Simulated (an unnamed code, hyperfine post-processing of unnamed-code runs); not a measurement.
# Ba2Fe2Se2OF2: paramagnetic NMR shifts, part 2 of 2

Aim: the shifts that the unpaired electrons of Fe give to the NMR lines of 19F, 77Se and 17O in Ba2Fe2Se2OF2 at 320 K.

DFT, PBEsol+U, plane-wave PAW, default files, collinear spin, scalar-relativistic.

So far. Step 3 (One ion reversed at a time): In mean-field theory Θ = ΔE (S + 1) / (6 S k_B): Θ = -232 K. Couplings between an ion and its own images are missing, but in this cell they lie beyond the nearest magnetic neighbours. Θ = 0 is used for the shifts.

## (4) Other levels of theory

Spin transfer to the ligands hangs on how far the functional delocalises the open shell, so other levels show how much the fields depend on it.

Contact fields (T) with all moments parallel; times on 4 threads of Arm Neoverse V1, shared host. Each level takes the cutoff that its files ask for.

```
              level  moment (μB)  time      F    Se     O    Ba
  PBEsol +U Fe 4 eV         8.00  54 s  0.152  22.0  13.9  5.44
   LDA +U Fe 5.3 eV         8.00  35 s  0.127  20.6  12.5  4.95
r2SCAN (gap closed)         8.00  60 s  0.190  28.3  18.2  6.79
```

## (5) Scaling to the paramagnet

The shift is δ = B · g μB (S + 1) / (3 k_B (T − Θ)) with g = 2; at 320 K and Θ = 0 K one tesla gives 4198 ppm. The anisotropy is a sum over point dipoles on the Fe ions, scaled alike; on atoms bound to Fe, spin in their own p shell adds an anisotropy that this leaves out.

```
site  nucleus  δ_iso (ppm)  with the calculated Θ  reduced anisotropy (ppm)  asymmetry
   F      19F          639                    370                      1530       0.00
  Se     77Se        92200                  53500                       -41       0.00
   O      17O        58300                  33800                     -8340       0.00
  Ba    137Ba        22800                  13300                      1440       0.00
```

The reduced anisotropy is δ_zz − δ_iso, with zz the principal value farthest from δ_iso. The Weiss constant adds its own doubt: exchange couplings from semilocal functionals with a U can miss even their sign, and a Θ lower by 100 K would lower every shift by 24 %.

19F MAS at 9.4 T (376.7 MHz), 30 kHz, 320 K; contact and dipolar shift alone, no orbital or quadrupolar part; the isotropic lines and the strongest sidebands, 30 of 33 lines. Lines of the NMR spectrum (strongest = 100):

```
position (ppm)     label  intensity
        -237.4     F -11         11
        -157.8     F -10         33
         -78.2      F -9         80
           1.5      F -8        100
          81.1      F -7         76
         160.7      F -6         60
         240.4      F -5         27
         320.0      F -4         24
         399.6      F -3         26
         479.3      F -2         43
         558.9      F -1         33
         638.5  F centre         22
         718.2      F +1         22
         797.8      F +2         29
         877.4      F +3         28
         957.1      F +4         17
        1036.7      F +5         24
        1116.3      F +6         26
        1196.0      F +7         17
        1275.6      F +8         23
        1355.2      F +9         15
        1434.9     F +10         25
        1514.5     F +11         18
        1594.1     F +12         16
        1673.8     F +13         15
        1753.4     F +14         19
        1833.0     F +15         22
        1912.7     F +16         20
        1992.3     F +17         16
        2071.9     F +18         10
```

137Ba MAS at 9.4 T (44.8 MHz), 30 kHz, 320 K; contact and dipolar shift alone, no orbital or quadrupolar part; lines under 1.5 % of the strongest are left out. NMR lines, with heights relative to the strongest:

```
position (ppm)      label  intensity
       21506.6      Ba -2        4.6
       22176.6      Ba -1         51
       22846.6  Ba centre        100
       23516.6      Ba +1         26
       24186.6      Ba +2         14
       24856.6      Ba +3        2.0
```

## (6) A run that failed

One trial run was spoilt on purpose (a moment without spin polarisation).

input.yaml reads:

```yaml
crystal:
  lattice:
    - [-2.0973, 2.0973, 9.761]
    - [2.0973, -2.0973, 9.761]
    - [2.0973, 2.0973, -9.761]
  atoms:
    - { symbol: Ba, position: [0.3298728041, 0.3298728041, 0.0], spin: 2.0 }
    - { symbol: Ba, position: [0.6701271959, 0.6701271959, 0.0] }
    - { symbol: Se, position: [0.9097296097, 0.9097296097, 0.0] }
    - { symbol: Se, position: [0.0902703903, 0.0902703903, 0.0] }
    - { symbol: Fe, position: [0.5, 0.0, 0.5], spin: 4.0 }
    - { symbol: Fe, position: [0.0, 0.5, 0.5], spin: 4.0 }
    - { symbol: F, position: [0.75, 0.25, 0.5] }
    - { symbol: F, position: [0.25, 0.75, 0.5] }
    - { symbol: O, position: [0.5, 0.5, 0.0] }
kpoints:
  mp_grid: { grid: [7, 7, 7] }
scf:
  lower_state_search: "off"
  occupations: { method: fermi_dirac, width: 0.02 }
  max_iter: 100
hamiltonian:
  xc: pbesol
  hubbard: [{ species: Fe, l: d, u_eff: 4 }]
output:
  efg:
    contact_densities: true
    quadrupole_moments_barn: { Ba: 0.236, O: -0.02558 }
  forces: true
```

The run is started by

```console
dft run input.yaml --threads 4 --pin off --max-ram 8192MiB --backend cpu --events-out ev --progress --plain --runs-dir out
```

The program printed:

```text
Error: inconsistent input (magnetization.spin_polarized): false but per-atom `spin:`, `per_species`, `initial_magnetization`, `magnetic_field`, or `spin_locking` is set
```

It took 0.02 s on 4 threads of Arm Neoverse V1, shared host; peak memory 0.031 GiB.

The program refused it. It gives no fields.

## (7) Summary of results

- spin of Fe: 2.00
- Weiss constant, mean field (rough, not used): -232 K
- 19F contact shift at 320 K, Θ = 0 K: 639 ppm
- 77Se contact shift at 320 K, Θ = 0 K: 92200 ppm
- 17O contact shift at 320 K, Θ = 0 K: 58300 ppm
- 137Ba contact shift at 320 K, Θ = 0 K: 22800 ppm

What this shows: At 320 K the Fe moments shift 19F on F by 639 ppm, 77Se on Se by 92200 ppm, 17O on O by 58300 ppm and 137Ba on Ba by 22800 ppm, scaled with a pure Curie law. No measured Weiss constant is at hand, and the one from single flips is too rough to scale with, so the shifts are given for a pure Curie law; the couplings found are strong, so their size is uncertain by a factor of two or more. The calculated Θ of -232 K would multiply them by 0.58. Over the levels shown that keep the moment and carry no mark, the field at F runs from 0.127 T (LDA +U Fe 5.3 eV) to 0.152 T (PBEsol +U Fe 4 eV). 1 further run of this session (trial settings, or flips that did not finish) is not shown. All this holds only well above the ordering temperature and the strongest exchange, neither of which is computed. The orbital (chemical) shift and the pseudocontact shift from g anisotropy are not included. The moment is taken as spin only; Fe in this state can carry an orbital part, which raises the real effective moment. For anions bound to the magnetic ion the point-dipole anisotropy lacks the spin in their own p orbitals, and their lines are broad and relax fast. On F total and valence fields differ by over a quarter of the total (by up to 0.26 times the total); that core part hangs on the functional and on the program's treatment of the cores, and where it exceeds the total neither size nor sign of the shift is settled. The dipole sum is for a spherical crystallite; bulk susceptibility, which broadens real lines, and quadrupolar couplings are left out.

[Logs are printed without paths, hosts, clocks, repeated set-up lines and the standing remarks that a program may print on its own settings, such as how far it seeks lower states.]

[Hosts, paths, dates, database ids (printed as entryN), source tags and the programs' standing remarks are cut or masked in the printed files.]
